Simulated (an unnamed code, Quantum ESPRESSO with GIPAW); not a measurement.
## How far relaxation moves the shieldings of LiPF6

Shieldings are sensitive to bond lengths. How much do they change when the atoms of LiPF6 are relaxed?

Program: Quantum ESPRESSO with GIPAW 8.0dev (patched build). Level of theory: DFT, PBEsol, plane-wave PAW (pslibrary 1.0.0 recipes), relaxation. Results are calculated unless marked as measured.

### 1. Set-up

Symmetry: R-3, No. 148, trigonal system. Conventional cell: a = 4.803 Å, b = 4.803 Å, c = 12.461 Å, α = 90.00°, β = 90.00°, γ = 120.00°. P has 6 F at 1.62 Å nearest. F has 1 P at 1.62 Å and 1 Li at 1.99 Å nearest. Nearest to Li lie 6 F at 1.99 Å. Farther neighbours and most contacts between anions are not listed.

### 2. Relaxing the atoms

The free atoms are relaxed at fixed cell.

relax.in reads:

```
&control
  calculation = 'relax'
  prefix = 'x'
  outdir = './tmp/'
  pseudo_dir = './'
  nstep = 50
  forc_conv_thr = 6.0d-04
  etot_conv_thr = 1.0d-05
/
&system
  ibrav = 0
  nat = 8
  ntyp = 3
  ecutwfc = 50
  ecutrho = 330
  nbnd = 25
/
&electrons
  conv_thr = 1.0d-08
  mixing_beta = 0.7
  electron_maxstep = 100
/
&ions
/
ATOMIC_SPECIES
  P 30.974 P.pbesol-n-kjpaw_psl.1.0.0-gipaw.UPF
  F 18.998 F.pbesol-n-kjpaw_psl.1.0.0-gipaw.UPF
  Li 6.940 Li.pbesol-sl-kjpaw_psl.1.0.0-gipaw.UPF
CELL_PARAMETERS angstrom
  2.40126302 1.38636985 4.15377473
  -2.40126302 1.38636985 4.15377473
  0.00000000 -2.77273970 4.15377473
ATOMIC_POSITIONS crystal
  P 0.00000000 0.00000000 0.00000000
  F 0.32608429 0.11693860 0.78136820
  F 0.78136820 0.32608429 0.11693860
  F 0.11693860 0.78136820 0.32608429
  F 0.21863180 0.67391571 0.88306140
  F 0.88306140 0.21863180 0.67391571
  F 0.67391571 0.88306140 0.21863180
  Li 0.50000000 0.50000000 0.50000000
K_POINTS automatic
  3 3 3 0 0 0
```

Command:

```bash
> mpirun -np 4 pw.x -nk 4 -in relax.in > relax.out
```

The log of the run:

```text
using ibrav=0 with symmetry is DISCOURAGED, use correct ibrav instead

     bravais-lattice index     =            0
     lattice parameter (alat)  =       9.4377  a.u.
     unit-cell volume          =     559.8989 (a.u.)^3
     number of atoms/cell      =            8
     number of atomic types    =            3
     number of electrons       =        50.00
     number of Kohn-Sham states=           25
     kinetic-energy cutoff     =      50.0000  Ry
     charge density cutoff     =     330.0000  Ry
     scf convergence threshold =      1.0E-08
     mixing beta               =       0.7000
     number of iterations used =            8  plain     mixing
     energy convergence thresh.=      1.0E-05
     force convergence thresh. =      6.0E-04
     Exchange-correlation= SLA-PW-PSX-PSC
                           (   1   4  10   8   0   0   0)
     nstep                     =           50

     celldm(1)=   9.437651  celldm(2)=   0.000000  celldm(3)=   0.000000
     celldm(4)=   0.000000  celldm(5)=   0.000000  celldm(6)=   0.000000

     crystal axes: (cart. coord. in units of alat)
               a(1) = (   0.480811   0.277597   0.831721 )
               a(2) = (  -0.480811   0.277597   0.831721 )
               a(3) = (   0.000000  -0.555193   0.831721 )

     reciprocal axes: (cart. coord. in units 2 pi/alat)
               b(1) = (  1.039909  0.600392  0.400775 )
               b(2) = ( -1.039909  0.600392  0.400775 )
               b(3) = (  0.000000 -1.200783  0.400775 )

     PseudoPot. # 1 for P  read from file:
     ./P.pbesol-n-kjpaw_psl.1.0.0-gipaw.UPF

     PseudoPot. # 2 for F  read from file:
     ./F.pbesol-n-kjpaw_psl.1.0.0-gipaw.UPF

     PseudoPot. # 3 for Li read from file:
     ./Li.pbesol-sl-kjpaw_psl.1.0.0-gipaw.UPF

     atomic species   valence    mass     pseudopotential
     P                 5.00    30.97400     P ( 1.00)
     F                 7.00    18.99800     F ( 1.00)
     Li                3.00     6.94000     Li( 1.00)

      6 Sym. Ops., with inversion, found

   Cartesian axes

     site n.     atom                  positions (alat units)
         1        P      tau(   1) = (   0.0000000   0.0000000   0.0000000  )
         2        F      tau(   2) = (   0.1005596  -0.3108286   1.0183524  )
         3        F      tau(   3) = (   0.2189057   0.2425015   1.0183524  )
         4        F      tau(   4) = (  -0.3194653   0.0683271   1.0183524  )
         5        F      tau(   5) = (  -0.2189057  -0.2425015   1.4768121  )
         6        F      tau(   6) = (   0.3194653  -0.0683271   1.4768121  )
         7        F      tau(   7) = (  -0.1005596   0.3108286   1.4768121  )
         8        Li     tau(   8) = (   0.0000000   0.0000000   1.2475822  )

     number of k points=     6
                       cart. coord. in units 2pi/alat
        k(    1) = (   0.0000000   0.0000000   0.0000000), wk =   0.0740741
        k(    2) = (  -0.0000000  -0.4002611   0.1335917), wk =   0.4444444
        k(    3) = (  -0.3466363  -0.2001306   0.2671835), wk =   0.4444444
        k(    4) = (  -0.3466363   0.6003917  -0.0000000), wk =   0.4444444
        k(    5) = (   0.0000000  -0.0000000   0.4007752), wk =   0.1481481
        k(    6) = (   0.0000000   0.8005223   0.1335917), wk =   0.4444444

     Dense  grid:    56565 G-vectors     FFT dimensions: (  60,  60,  60)

     Smooth grid:    26729 G-vectors     FFT dimensions: (  45,  45,  45)

     Check: negative core charge=   -0.000003

     Initial potential from superposition of free atoms

     starting charge      49.9950, renormalised to      50.0000
     Starting wfcs are   33 randomized atomic wfcs

     Self-consistent Calculation

     iteration #  1     ecut=    50.00 Ry     beta= 0.70
     Davidson diagonalization with overlap
     ethr =  1.00E-02,  avg # of iterations =  2.0

     total energy              =    -422.15676246 Ry
     estimated scf accuracy    <       0.81765477 Ry

     iteration #  2     ecut=    50.00 Ry     beta= 0.70
     Davidson diagonalization with overlap
     ethr =  1.64E-03,  avg # of iterations =  3.8

     total energy              =    -422.43945278 Ry
     estimated scf accuracy    <       0.57139887 Ry

     iteration #  3     ecut=    50.00 Ry     beta= 0.70
     Davidson diagonalization with overlap
     ethr =  1.14E-03,  avg # of iterations =  2.0

     total energy              =    -422.53293593 Ry
     estimated scf accuracy    <       0.00974296 Ry

     iteration #  4     ecut=    50.00 Ry     beta= 0.70
     Davidson diagonalization with overlap
     ethr =  1.95E-05,  avg # of iterations =  5.0

     total energy              =    -422.54357423 Ry
     estimated scf accuracy    <       0.01205832 Ry

     iteration #  5     ecut=    50.00 Ry     beta= 0.70
     Davidson diagonalization with overlap
     ethr =  1.95E-05,  avg # of iterations =  2.0

     total energy              =    -422.54225426 Ry
     estimated scf accuracy    <       0.00369049 Ry

     iteration #  6     ecut=    50.00 Ry     beta= 0.70
     Davidson diagonalization with overlap
     ethr =  7.38E-06,  avg # of iterations =  4.0

     total energy              =    -422.54315844 Ry
     estimated scf accuracy    <       0.00000248 Ry

     iteration #  7     ecut=    50.00 Ry     beta= 0.70
[...]
Self-consistent Calculation

[...]
Threshold (ethr) on eigenvalues was too large:
     Diagonalizing with lowered threshold

[...]
End of self-consistent calculation
     [one-electron energies left out]

!    total energy              =    -422.54393461 Ry
     total all-electron energy =     -1893.812645 Ry
[...]
The total energy is the sum of the following terms:
     one-electron contribution =    -162.61855428 Ry
     hartree contribution      =     109.24815932 Ry
     xc contribution           =     -65.09135533 Ry
     ewald contribution        =    -199.10526777 Ry
     one-center paw contrib.   =    -104.97691654 Ry

     convergence has been achieved in   6 iterations

     Forces acting on atoms (cartesian axes, Ry/au):

[...]
Total force =     0.002831     Total SCF correction =     0.000025
     Energy error            =      4.2E-05 Ry
     Gradient error          =      1.1E-03 Ry/Bohr

     number of scf cycles    =   9
     number of bfgs steps    =   8

     energy             old  =    -422.5438925789 Ry
     energy             new  =    -422.5439346066 Ry

     CASE: energy            _new < energy            _old

     new trust radius        =       0.0161758814 bohr
     new conv_thr            =       0.0000000002 Ry

ATOMIC_POSITIONS (crystal)
[...]
XML data file
     NEW-OLD atomic charge density approx. for the potential

     Check: negative core charge=   -0.000003

     Self-consistent Calculation

[...]
total energy              =    -422.54396644 Ry
[...]
End of self-consistent calculation
     [one-electron energies left out]

!    total energy              =    -422.54396644 Ry
     total all-electron energy =     -1893.812677 Ry
[...]
The total energy is the sum of the following terms:
     one-electron contribution =    -162.42702518 Ry
     hartree contribution      =     109.15955339 Ry
     xc contribution           =     -65.08865402 Ry
     ewald contribution        =    -199.21085607 Ry
     one-center paw contrib.   =    -104.97698457 Ry

     convergence has been achieved in   6 iterations

     Forces acting on atoms (cartesian axes, Ry/au):

[...]
Total force =     0.001933     Total SCF correction =     0.000018
     Energy error            =      3.2E-05 Ry
     Gradient error          =      7.6E-04 Ry/Bohr

     number of scf cycles    =  10
     number of bfgs steps    =   9

     energy             old  =    -422.5439346066 Ry
     energy             new  =    -422.5439664373 Ry

     CASE: energy            _new < energy            _old

     new trust radius        =       0.0042553722 bohr
     new conv_thr            =       0.0000000001 Ry

ATOMIC_POSITIONS (crystal)
[...]
XML data file
     NEW-OLD atomic charge density approx. for the potential

     Check: negative core charge=   -0.000003

     Self-consistent Calculation

     iteration #  1     ecut=    50.00 Ry     beta= 0.70
[...]
Threshold (ethr) on eigenvalues was too large:
     Diagonalizing with lowered threshold

     Davidson diagonalization with overlap
     ethr =  8.29E-09,  avg # of iterations =  4.8

     total energy              =    -422.54396948 Ry
     estimated scf accuracy    <       0.00000468 Ry

     iteration #  2     ecut=    50.00 Ry     beta= 0.70
     Davidson diagonalization with overlap
     ethr =  9.36E-09,  avg # of iterations =  2.0

     total energy              =    -422.54396993 Ry
     estimated scf accuracy    <       0.00000025 Ry

     iteration #  3     ecut=    50.00 Ry     beta= 0.70
     Davidson diagonalization with overlap
     ethr =  5.08E-10,  avg # of iterations =  2.7

     total energy              =    -422.54396995 Ry
     estimated scf accuracy    <       0.00000003 Ry

     iteration #  4     ecut=    50.00 Ry     beta= 0.70
     Davidson diagonalization with overlap
     ethr =  5.13E-11,  avg # of iterations =  3.5

     total energy              =    -422.54396996 Ry
     estimated scf accuracy    <          2.3E-09 Ry

     iteration #  5     ecut=    50.00 Ry     beta= 0.70
     Davidson diagonalization with overlap
     ethr =  4.57E-12,  avg # of iterations =  2.5

     End of self-consistent calculation
     [one-electron energies left out]

!    total energy              =    -422.54396996 Ry
     total all-electron energy =     -1893.812680 Ry
     estimated scf accuracy    <          1.2E-10 Ry

     The total energy is the sum of the following terms:
     one-electron contribution =    -162.40552386 Ry
     hartree contribution      =     109.15038485 Ry
     xc contribution           =     -65.08871005 Ry
     ewald contribution        =    -199.22307962 Ry
     one-center paw contrib.   =    -104.97704129 Ry

     convergence has been achieved in   5 iterations

     Forces acting on atoms (cartesian axes, Ry/au):

[...]
atom    4 type  2   force =    -0.00030530    0.00037875    0.00014110
     atom    5 type  2   force =    -0.00048066   -0.00007503   -0.00014110
     atom    6 type  2   force =     0.00030530   -0.00037875   -0.00014110
     atom    7 type  2   force =     0.00017536    0.00045378   -0.00014110
     atom    8 type  3   force =    -0.00000000   -0.00000000   -0.00000000

     Total force =     0.001241     Total SCF correction =     0.000032
     Energy error            =      3.5E-06 Ry
     Gradient error          =      4.8E-04 Ry/Bohr

     bfgs converged in  11 scf cycles and  10 bfgs steps
     (criteria: energy <  1.0E-05 Ry, force <  6.0E-04 Ry/Bohr)

     End of BFGS Geometry Optimization

     Final energy             =    -422.5439699586 Ry

     File ./tmp/x.bfgs deleted, as requested
Begin final coordinates

ATOMIC_POSITIONS (crystal)
[...]
F                0.1109278766        0.7823324969        0.3321263252
F                0.2176675031        0.6678736748        0.8890721234
F                0.8890721234        0.2176675031        0.6678736748
F                0.6678736748        0.8890721234        0.2176675031
Li               0.5000000000        0.5000000000        0.5000000000
End final coordinates

     XML data file, charge density, pseudopotentials, collected wavefunctions

   JOB DONE.
```

Elapsed: 75 s, on 4 MPI ranks of Arm Neoverse V1, shared host; peak memory 0.62 GiB.

Step by step:

| step | energy less that of the first step (eV) | largest force (eV/Å) |
| --- | --- | --- |
| 1 | 0.0000 | 0.3240 |
| 2 | -0.0078 | 0.0735 |
| 3 | -0.0083 | 0.0326 |
| 4 | -0.0085 | 0.0347 |
| 5 | -0.0087 | 0.0364 |
| 6 | -0.0089 | 0.0374 |
| 7 | -0.0093 | 0.0372 |
| 8 | -0.0098 | 0.0350 |
| 9 | -0.0104 | 0.0297 |
| 10 | -0.0108 | 0.0203 |
| 11 | -0.0109 | 0.0130 |

The atoms that moved most (Å):

| atom | dx | dy | dz | length |
| --- | --- | --- | --- | --- |
| F3 | -0.012 | 0.026 | 0.004 | 0.029 |
| F5 | 0.012 | -0.026 | -0.004 | 0.029 |
| F2 | 0.029 | -0.003 | 0.004 | 0.029 |
| F7 | -0.029 | 0.003 | -0.004 | 0.029 |
| F4 | -0.017 | -0.024 | 0.004 | 0.029 |
| F6 | 0.017 | 0.024 | -0.004 | 0.029 |

The relaxed structure:

```
P F Li
1.0
     2.40126    1.38637    4.15377
    -2.40126    1.38637    4.15377
     0.00000   -2.77274    4.15377
P F Li
1 6 1
Direct
  0.00000 0.00000 0.00000
  0.33213 0.11093 0.78233
  0.78233 0.33213 0.11093
  0.11093 0.78233 0.33213
  0.21767 0.66787 0.88907
  0.88907 0.21767 0.66787
  0.66787 0.88907 0.21767
  0.50000 0.50000 0.50000
```

The relaxation ends 1.4 meV an atom lower, with a largest force of 0.013 eV/Å.

### 3. Shieldings on the relaxed structure

The current that a uniform magnetic field induces gives the shielding at each nucleus.

pw.x and gipaw.x (a patched development version of Quantum ESPRESSO), PBEsol, 55 Ry, mesh 4×4×4.

nmr.in reads:

```
&inputgipaw
  job = 'nmr'
  prefix = 'x'
  tmp_dir = './tmp/'
  restart_mode = 'from_scratch'
  verbosity = 'low'
  q_gipaw = 0.01
  spline_ps = .true.
  conv_threshold = 1.0d-11
  use_nmr_macroscopic_shape = .false.
  pawproj(1) = .true.
  pawproj(2) = .true.
  pawproj(3) = .true.
/
```

Command:

```bash
> mpirun -np 4 gipaw.x -in nmr.in > nmr.out
```

The log of the run:

```text
[banner, memory and clock lines left out]
[a note of our patched build left out]

     Parallelizing q-star over 1 images

     IMPORTANT: XC functional enforced from input :
     Exchange-correlation= PBESOL
                           (   1   4  10   8   0   0   0)
     Any further DFT definition will be discarded
     Please, verify this is what you really want

     Check: negative core charge=   -0.000003
[...]
WARNING: some symmetry operations do not permute x, y and z, so the susceptibility and the shape term are
     wrong: all shieldings move alike (in wurtzite BN nosym gave 13 and 6 ppm more at 3 and 6 points an axis).
     Run pw.x with nosym, and raise the mesh until the susceptibility stays

     alpha_pv=     80.7209 eV

     spline_ps is .false., expect some extrapolation errors

     q-space interpolation up to    66.00 Rydberg

     GIPAW job: nmr
     NMR macroscopic correction: no
[...]
Computing the magnetic susceptibility     isolve=0    ethr=  0.1000E-10
     Starting from scratch
[...]
Total NMR chemical shifts in ppm: ---------------------------------------
     (adopting the Simpson convention for anisotropy and asymmetry)-----------

     Atom  1  P   pos: (  0.000000  0.000000  0.000000)  Total sigma:         387.28
[...]
P       1    anisotropy:      0.00    eta:    0.0000
[...]
Atom  2  F   pos: (  0.106355 -0.311355  1.019180)  Total sigma:         203.88
[...]
F       2    anisotropy:    198.99    eta:    0.0121
[...]
Atom  3  F   pos: (  0.216464  0.247784  1.019180)  Total sigma:         203.88
[...]
Atom  4  F   pos: ( -0.322819  0.063572  1.019180)  Total sigma:         203.88
[...]
Atom  5  F   pos: ( -0.216464 -0.247784  1.475984)  Total sigma:         203.88
[...]
Atom  6  F   pos: (  0.322819 -0.063572  1.475984)  Total sigma:         203.88
[...]
Atom  7  F   pos: ( -0.106355  0.311355  1.475984)  Total sigma:         203.88
[...]
Atom  8  Li  pos: (  0.000000  0.000000  1.247582)  Total sigma:          82.11
[...]
Li      8    anisotropy:      0.43    eta:    0.0000
[...]
```

Elapsed: 3.6 min, on 4 MPI ranks; peak memory 0.42 GiB; 15 min of CPU time.

Before and after:

```
site  atom no.  mean bond before (Å)  after (Å)  σ_iso before (ppm)  after (ppm)
   P         1                 1.616      1.625               392.7        387.3
   F         2                 1.804      1.813               210.1        203.9
  Li         8                 1.993      2.000               82.15        82.11
```

### 4. Results

```json
{
 "σ_iso of P": "387.3 ppm",
 "σ_iso of F": "203.9 ppm",
 "σ_iso of Li": "82.11 ppm"
}
```

**Reading.** The largest change of shielding is -6.3 ppm, on F. The largest move of an atom is 0.029 Å in the cell's frame. This build of gipaw.x prints that it is not audited and that its numbers are no references by themselves. The session's other runs are not shown; 0 of its 16 runs failed.

[Banner, clock, file and message-heading lines were taken out of the pw.x and gipaw.x logs.]

[Logs are printed without paths, hosts, clocks, repeated set-up lines and the standing remarks that a program may print on its own settings, such as how far it seeks lower states.]

[Hosts, paths, dates, database ids (printed as entryN), source tags and the programs' standing remarks are cut or masked in the printed files.]
